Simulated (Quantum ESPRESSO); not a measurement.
# Bands by layer and vacuum level of monolayer H-MoSe2, strain -4 %, part 3 of 4

How far below the vacuum do the levels of monolayer H-MoSe2, strain -4 % lie, and where along the normal do they sit?

Quantum ESPRESSO 7.5; DFT, PBEsol, plane waves, ultrasoft GBRV pseudopotentials, scalar-relativistic.

So far, gap on the k-mesh (eV): step 2 (relaxation) 1.45.

### 5. Bands by layer

The bands are solved at chosen points on the fixed potential, and their plane-wave coefficients give each state's share by layer.

bands.in reads:

```
&control
  calculation = 'bands'
  prefix = 'pes'
  outdir = './tmp'
  pseudo_dir = './pp'
  verbosity = 'high'
/
&system
  ibrav = 0
  nat = 3
  ntyp = 2
  ecutwfc = 40.0
  ecutrho = 200.0
  occupations = 'smearing'
  nbnd = 21
  smearing = 'fd'
  degauss = 0.00147
/
&electrons
  conv_thr = 1.8e-08
  mixing_beta = 0.3
  electron_maxstep = 120
  mixing_mode = 'local-TF'
  diago_full_acc = .true.
/
ATOMIC_SPECIES
Se 78.9710 se_pbesol_v1.uspp.F.UPF
Mo 95.9500 mo_pbesol_v1.uspp.F.UPF
CELL_PARAMETERS angstrom
 3.160321960 0.000000000 0.000000000
 -1.580160980 2.736917830 0.000000000
 0.000000000 0.000000000 18.225535660
ATOMIC_POSITIONS crystal
Se 0.000000000 0.000000000 0.593158730
Mo 0.333333330 0.666666670 0.499940990
Se 0.000000000 0.000000000 0.406722940
K_POINTS crystal
48
 0.33333333 0.33333333 0.00000000 1
 0.31666667 0.31666667 0.00000000 1
 0.30000000 0.30000000 0.00000000 1
 0.28333333 0.28333333 0.00000000 1
 0.26666667 0.26666667 0.00000000 1
 0.25000000 0.25000000 0.00000000 1
 ! [... 40 more points ...]
 0.36666667 0.26666667 0.00000000 1
 0.35000000 0.30000000 0.00000000 1
```

On the command line:

```sh
> OMP_NUM_THREADS=1 mpirun -n 4 pw.x -nk 4 -in bands.in > bands.out
```

Log:

```text
[banner, memory and clock lines left out]
Program PWSCF v.7.5 starts

          URL

     Atomic positions and unit cell read from directory:
     ./tmp/pes.save/

     Message from routine setup:
     using ibrav=0 with symmetry is DISCOURAGED, use correct ibrav instead

     G-vector sticks info

     bravais-lattice index     =            0
     lattice parameter (alat)  =       5.9721  a.u.
     unit-cell volume          =    1063.8245 (a.u.)^3
     number of atoms/cell      =            3
     number of atomic types    =            2
     number of electrons       =        26.00
     number of Kohn-Sham states=           21
     kinetic-energy cutoff     =      40.0000  Ry
     charge density cutoff     =     200.0000  Ry
     Exchange-correlation= SLA  PW   PSX  PSC
                           (   1   4  10   8   0   0   0)

     celldm(1)=   5.972143  celldm(2)=   0.000000  celldm(3)=   0.000000
     celldm(4)=   0.000000  celldm(5)=   0.000000  celldm(6)=   0.000000

     crystal axes: (cart. coord. in units of alat)
               a(1) = (   1.000000   0.000000   0.000000 )
               a(2) = (  -0.500000   0.866025   0.000000 )
               a(3) = (   0.000000   0.000000   5.766987 )

     reciprocal axes: (cart. coord. in units 2 pi/alat)
               b(1) = (  1.000000  0.577351 -0.000000 )
               b(2) = (  0.000000  1.154701  0.000000 )
               b(3) = (  0.000000 -0.000000  0.173401 )

     PseudoPot. # 1 for Se read from file:
     ./pp/se_pbesol_v1.uspp.F.UPF
     Pseudo is Ultrasoft + core correction, Zval =  6.0
     Generated by new atomic code, or converted to UPF format
     Using radial grid of  877 points,  6 beta functions with:
                l(1) =   0
                l(2) =   0
                l(3) =   1
                l(4) =   1
                l(5) =   2
                l(6) =   2
     Q(r) pseudized with  8 coefficients,  rinner =    1.300   1.300   1.300
                                                       1.300   1.300

     PseudoPot. # 2 for Mo read from file:
     ./pp/mo_pbesol_v1.uspp.F.UPF
     Pseudo is Ultrasoft + core correction, Zval = 14.0
     Generated by new atomic code, or converted to UPF format
     Using radial grid of  889 points,  6 beta functions with:
                l(1) =   0
                l(2) =   0
                l(3) =   1
                l(4) =   1
                l(5) =   2
                l(6) =   2
     Q(r) pseudized with  6 coefficients,  rinner =    1.000   1.000   1.000
                                                       1.000   1.000

     atomic species   valence    mass     pseudopotential
     Se                6.00    78.97100     Se( 1.00)
     Mo               14.00    95.95000     Mo( 1.00)

      6 Sym. Ops. (no inversion) found

                                    s                        frac. trans.

      isym =  1     identity

 cryst.   s( 1) = (     1          0          0      )
                  (     0          1          0      )
                  (     0          0          1      )

 cart.    s( 1) = (  1.0000000  0.0000000  0.0000000 )
                  (  0.0000000  1.0000000  0.0000000 )
                  (  0.0000000  0.0000000  1.0000000 )

      isym =  2     120 deg rotation - cryst. axis [0,0,1]

 cryst.   s( 2) = (     0          1          0      )
                  (    -1         -1          0      )
                  (     0          0          1      )

 cart.    s( 2) = ( -0.5000000 -0.8660258  0.0000000 )
                  (  0.8660250 -0.5000000  0.0000000 )
                  (  0.0000000  0.0000000  1.0000000 )

      isym =  3     120 deg rotation - cryst. axis [0,0,-1]

 cryst.   s( 3) = (    -1         -1          0      )
                  (     1          0          0      )
                  (     0          0          1      )

 cart.    s( 3) = ( -0.5000000  0.8660258  0.0000000 )
                  ( -0.8660250 -0.5000000  0.0000000 )
                  (  0.0000000  0.0000000  1.0000000 )

      isym =  4     inv. 180 deg rotation - cart. axis [1,0,0]

 cryst.   s( 4) = (    -1          0          0      )
                  (     1          1          0      )
                  (     0          0          1      )

 cart.    s( 4) = ( -1.0000000  0.0000000  0.0000000 )
                  (  0.0000000  1.0000000  0.0000000 )
                  (  0.0000000  0.0000000  1.0000000 )

      isym =  5     inv. 180 deg rotation - cryst. axis [0,1,0]

 cryst.   s( 5) = (     1          1          0      )
                  (     0         -1          0      )
                  (     0          0          1      )

 cart.    s( 5) = (  0.5000000  0.8660258  0.0000000 )
                  (  0.8660250 -0.5000000  0.0000000 )
                  (  0.0000000  0.0000000  1.0000000 )

      isym =  6     inv. 180 deg rotation - cryst. axis [1,1,0]

 cryst.   s( 6) = (     0         -1          0      )
                  (    -1          0          0      )
                  (     0          0          1      )

 cart.    s( 6) = (  0.5000000 -0.8660258  0.0000000 )
                  ( -0.8660250 -0.5000000  0.0000000 )
                  (  0.0000000  0.0000000  1.0000000 )

   Cartesian axes

     site n.     atom                  positions (alat units)
         1        Se     tau(   1) = (   0.0000000   0.0000000   3.4207387  )
         2        Mo     tau(   2) = (  -0.0000000   0.5773500   2.8831532  )
         3        Se     tau(   3) = (   0.0000000   0.0000000   2.3455659  )

   Crystallographic axes

     site n.     atom                  positions (cryst. coord.)
         1        Se     tau(   1) = (  0.0000000  0.0000000  0.5931587  )
         2        Mo     tau(   2) = (  0.3333333  0.6666667  0.4999410  )
         3        Se     tau(   3) = (  0.0000000  0.0000000  0.4067229  )

     number of k points=    48  Fermi-Dirac smearing, width (Ry)=  0.0015
                       cart. coord. in units 2pi/alat
        k(    1) = (   0.3333333   0.5773505   0.0000000), wk =   0.0416667
        k(    2) = (   0.3166667   0.5484830   0.0000000), wk =   0.0416667
        k(    3) = (   0.3000000   0.5196155   0.0000000), wk =   0.0416667
        k(    4) = (   0.2833333   0.4907480   0.0000000), wk =   0.0416667
        k(    5) = (   0.2666667   0.4618804   0.0000000), wk =   0.0416667
        k(    6) = (   0.2500000   0.4330129   0.0000000), wk =   0.0416667
        k(    7) = (   0.2333333   0.4041454   0.0000000), wk =   0.0416667
        k(    8) = (   0.2166667   0.3752779   0.0000000), wk =   0.0416667
        k(    9) = (   0.2000000   0.3464103   0.0000000), wk =   0.0416667
        k(   10) = (   0.1833333   0.3175428   0.0000000), wk =   0.0416667
        k(   11) = (   0.1666667   0.2886753   0.0000000), wk =   0.0416667
        k(   12) = (   0.1500000   0.2598077   0.0000000), wk =   0.0416667
        k(   13) = (   0.1333333   0.2309402   0.0000000), wk =   0.0416667
        k(   14) = (   0.1166667   0.2020727   0.0000000), wk =   0.0416667
        k(   15) = (   0.1000000   0.1732052   0.0000000), wk =   0.0416667
        k(   16) = (   0.0833333   0.1443376   0.0000000), wk =   0.0416667
[...]
cryst. coord.
[...]
k(   41) = (   0.4666667   0.0666667   0.0000000), wk =   0.0416667
        k(   42) = (   0.4500000   0.1000000   0.0000000), wk =   0.0416667
        k(   43) = (   0.4333333   0.1333333   0.0000000), wk =   0.0416667
        k(   44) = (   0.4166667   0.1666667   0.0000000), wk =   0.0416667
        k(   45) = (   0.4000000   0.2000000   0.0000000), wk =   0.0416667
        k(   46) = (   0.3833333   0.2333333   0.0000000), wk =   0.0416667
        k(   47) = (   0.3666667   0.2666667   0.0000000), wk =   0.0416667
        k(   48) = (   0.3500000   0.3000000   0.0000000), wk =   0.0416667

     Dense  grid:    50993 G-vectors     FFT dimensions: (  27,  27, 160)

     Smooth grid:    36175 G-vectors     FFT dimensions: (  25,  25, 144)

     Dynamical RAM for                 wfc:       1.46 MB

     Dynamical RAM for     wfc (w. buffer):       1.46 MB

     Dynamical RAM for           str. fact:       1.56 MB

     Dynamical RAM for           local pot:       0.00 MB

     Dynamical RAM for          nlocal pot:       3.74 MB

     Dynamical RAM for                qrad:       2.27 MB

     Dynamical RAM for          rho,v,vnew:       5.00 MB

     Dynamical RAM for           G-vectors:       3.19 MB

     Dynamical RAM for          h,s,v(r/c):       0.08 MB

     Dynamical RAM for          <psi|beta>:       0.02 MB

     Dynamical RAM for                 psi:       2.91 MB

     Dynamical RAM for                hpsi:       2.91 MB

     Dynamical RAM for                spsi:       2.91 MB

     Dynamical RAM for      wfcinit/wfcrot:       2.92 MB

     Dynamical RAM for           addusdens:      37.15 MB

     The potential is recalculated from file :
     ./tmp/pes.save/charge-density

     negative rho (up, down):  2.373E-03 0.000E+00
     Starting wfcs are   21 randomized atomic wfcs

     Band Structure Calculation
     Davidson diagonalization with overlap

     Computing kpt #:     1  of    12 on this pool

     Computing kpt #:     2  of    12 on this pool

     Computing kpt #:     3  of    12 on this pool

     Computing kpt #:     4  of    12 on this pool

     Computing kpt #:     5  of    12 on this pool

     Computing kpt #:     6  of    12 on this pool

     Computing kpt #:     7  of    12 on this pool

     Computing kpt #:     8  of    12 on this pool

     Computing kpt #:     9  of    12 on this pool

     Computing kpt #:    10  of    12 on this pool

     Computing kpt #:    11  of    12 on this pool

     Computing kpt #:    12  of    12 on this pool

     ethr =  6.92E-11,  avg # of iterations = 73.6

     End of band structure calculation

          k = 0.3333 0.5774 0.0000 (  4590 PWs)   bands (ev):

   -59.9129 -34.1900 -34.1481 -34.1424 -11.5365 -11.4530  -4.8525  -4.3033
    -3.6960  -2.7743  -2.6609  -1.7536   0.6668   2.6256   3.0030   4.0658
     5.6473   7.4723   7.6145   9.6572  10.8150

          k = 0.3167 0.5485 0.0000 (  4596 PWs)   bands (ev):

   -59.9131 -34.1968 -34.1428 -34.1391 -11.5454 -11.4670  -4.8361  -4.3856
    -3.5866  -2.7669  -2.6713  -1.7282   0.6432   2.6438   3.0228   4.0378
     5.6194   7.3621   7.7922   9.5977  10.5985

          k = 0.3000 0.5196 0.0000 (  4596 PWs)   bands (ev):

   -59.9137 -34.2078 -34.1440 -34.1213 -11.5732 -11.5125  -4.7817  -4.5217
    -3.3640  -2.7486  -2.7038  -1.6500   0.5750   2.6842   3.0742   3.9566
     5.5420   7.3179   8.0409   9.4377  10.1409

          k = 0.2833 0.4907 0.0000 (  4602 PWs)   bands (ev):

   -59.9147 -34.2158 -34.1461 -34.1011 -11.6210 -11.5925  -4.6835  -4.6239
    -3.1288  -2.7504  -2.7081  -1.5267   0.4760   2.7117   3.1440   3.8413
     5.4288   7.3827   8.3007   9.2164   9.6579

          k = 0.2667 0.4619 0.0000 (  4572 PWs)   bands (ev):

   -59.9162 -34.2191 -34.1492 -34.0804 -11.7070 -11.6884  -4.6692  -4.5393
    -2.9683  -2.7973  -2.5893  -1.3725   0.3673   2.6864   3.2177   3.7221
     5.2971   7.5384   8.5127   8.9554   9.2473

          k = 0.2500 0.4330 0.0000 (  4566 PWs)   bands (ev):

   -59.9181 -34.2168 -34.1533 -34.0597 -11.8536 -11.7734  -4.6548  -4.3496
    -2.9306  -2.8322  -2.3604  -1.2005   0.2683   2.5915   3.2800   3.6164
     5.1658   7.7532   8.4527   8.6622   9.0612

          k = 0.2333 0.4041 0.0000 (  4568 PWs)   bands (ev):

   -59.9205 -34.2087 -34.1584 -34.0394 -12.0268 -11.8732  -4.5865  -4.1183
    -2.9605  -2.8457  -2.0883  -1.0218   0.1916   2.4469   3.3163   3.5177
     5.0516   7.8957   8.2467   8.3436   8.8717

          k = 0.2167 0.3753 0.0000 (  4564 PWs)   bands (ev):

   -59.9234 -34.1950 -34.1643 -34.0199 -12.2201 -11.9842  -4.4763  -3.8525
    -3.0246  -2.8294  -1.8104  -0.8455   0.1386   2.2932   3.3176   3.4141
     4.9651   7.6291   8.0109   8.4361   8.5683

          k = 0.2000 0.3464 0.0000 (  4542 PWs)   bands (ev):

[...]
4.9058   7.2710   7.6762   8.2309   8.7562

          k = 0.1833 0.3175 0.0000 (  4538 PWs)   bands (ev):

[...]
4.8630   6.9233   7.3491   7.9180   9.0550

          k = 0.1667 0.2887 0.0000 (  4534 PWs)   bands (ev):

[...]
4.8213   6.5984   7.0365   7.6241   9.0356

          k = 0.1500 0.2598 0.0000 (  4526 PWs)   bands (ev):

[...]
4.7679   6.3001   6.7427   7.3523   8.8023

          k = 0.1333 0.2309 0.0000 (  4530 PWs)   bands (ev):

[...]
4.6953   6.0303   6.4712   7.1039   8.5727

          k = 0.1167 0.2021 0.0000 (  4532 PWs)   bands (ev):

[...]
4.6021   5.7899   6.2247   6.8798   8.3559

          k = 0.1000 0.1732 0.0000 (  4530 PWs)   bands (ev):

[...]
4.4921   5.5797   6.0061   6.6799   8.1587

          k = 0.0833 0.1443 0.0000 (  4528 PWs)   bands (ev):

[...]
4.3726   5.3996   5.8178   6.5038   7.9859

[...]
k = 0.4667 0.3464 0.0000 (  4566 PWs)   bands (ev):

[...]
4.6422   6.4348   8.5350   8.5822   8.9381

          k = 0.4500 0.3753 0.0000 (  4570 PWs)   bands (ev):

[...]
4.6285   6.4916   8.8521   8.8597   9.2089

          k = 0.4333 0.4041 0.0000 (  4570 PWs)   bands (ev):

[...]
4.8133   6.5705   8.9775   9.1508   9.7767

          k = 0.4167 0.4330 0.0000 (  4576 PWs)   bands (ev):

[...]
5.0156   6.6727   9.0866   9.3485   9.7443

          k = 0.4000 0.4619 0.0000 (  4586 PWs)   bands (ev):

   -59.9149 -34.2443 -34.1465 -34.0694 -11.6318 -11.5936  -4.9746  -4.7341
    -3.2295  -2.6072  -2.1068  -1.5835   0.4913   2.8316   3.4325   3.7839
     5.2150   6.7992   9.0752   9.2089   9.8379

          k = 0.3833 0.4907 0.0000 (  4592 PWs)   bands (ev):

   -59.9141 -34.2292 -34.1450 -34.0939 -11.5960 -11.5418  -4.7858  -4.7693
    -3.2553  -2.6545  -2.4600  -1.6312   0.5409   2.7631   3.2369   3.8859
     5.3923   6.9501   8.6252   9.3449  10.1049

          k = 0.3667 0.5196 0.0000 (  4592 PWs)   bands (ev):

   -59.9135 -34.2131 -34.1436 -34.1178 -11.5655 -11.4969  -4.8078  -4.5850
    -3.3829  -2.6795  -2.6705  -1.6858   0.5978   2.6959   3.1022   3.9756
     5.5308   7.1237   8.1967   9.4852  10.3921

          k = 0.3500 0.5485 0.0000 (  4594 PWs)   bands (ev):

   -59.9130 -34.1978 -34.1427 -34.1384 -11.5444 -11.4650  -4.8394  -4.3967
    -3.5846  -2.7596  -2.6666  -1.7332   0.6464   2.6449   3.0263   4.0407
     5.6179   7.3158   7.8332   9.6051  10.6647

     XML data file, pseudopotentials, collected wavefunctions

                                        0.00s GPU  (     877 calls)
```

Run time: 22 s. Hardware: 4 MPI ranks of Intel Xeon Platinum 8375C at 2.90GHz (Ice Lake), shared host.

A(k,E), total over k along the path and E. Zero: valence-band maximum.

Ten even steps from '_' (0.04 eV⁻¹) to '@' (3.98 eV⁻¹), each cell a mean:
```
______..--------::..::--====::....::------------------______
....__________..::--==**%%**====--........------====..__....
::----::..______..--##@@%%@@%%==::..::--::........::++==--::
::::--++****++++++**++......==**++**++::::::==++++==--==--::
++====::....::--==--__________::--::::==++++--::::------==++
......::--------::______________..----::..______________....
__________....______________________________________________
____________________________________________________________
--::..______________________________________..........::::--
__..::------::..::::::------::::..____::----------::::....__
________..::++******%%@@@@@@%%##******==----------__________
______..------====**--::::::--++%%##==--::..____..::________
__..::::..--::..--::==######++::..--++++--::::::::--==....__
--::....--....::..--++======++==..__..::========--::==------
::::::--....----++==..______..--++..______....::::----==--::
****%%##**++++**::______________::++--..__________..::--++++
::--::..::++--..__________________..==++------------------::
--..__..--::::..____________________..::--..____________..--
========----::--::..____________::------::--::........::--==
------::..______..::--::..::::--..______::::::::::--==++==--
______________________..::..______________::--------::______
____________________________________________________________
```
Columns: k along the path (Å⁻¹) from 0 to 3.14; rows upwards: E (eV) from -6.80 to 4.38.

(Continued in part 4 of 4.)

[Logs are printed without paths, hosts, clocks, repeated set-up lines and the standing remarks that a program may print on its own settings, such as how far it seeks lower states.]

[Hosts, paths, dates, database ids (printed as entryN), source tags and the programs' standing remarks are cut or masked in the printed files.]

[Maps of the electrostatic potential energy from the unnamed code leave out the sawtooth potential of an applied field or a dipole correction, so their vacuum need not be flat; work functions include it.]
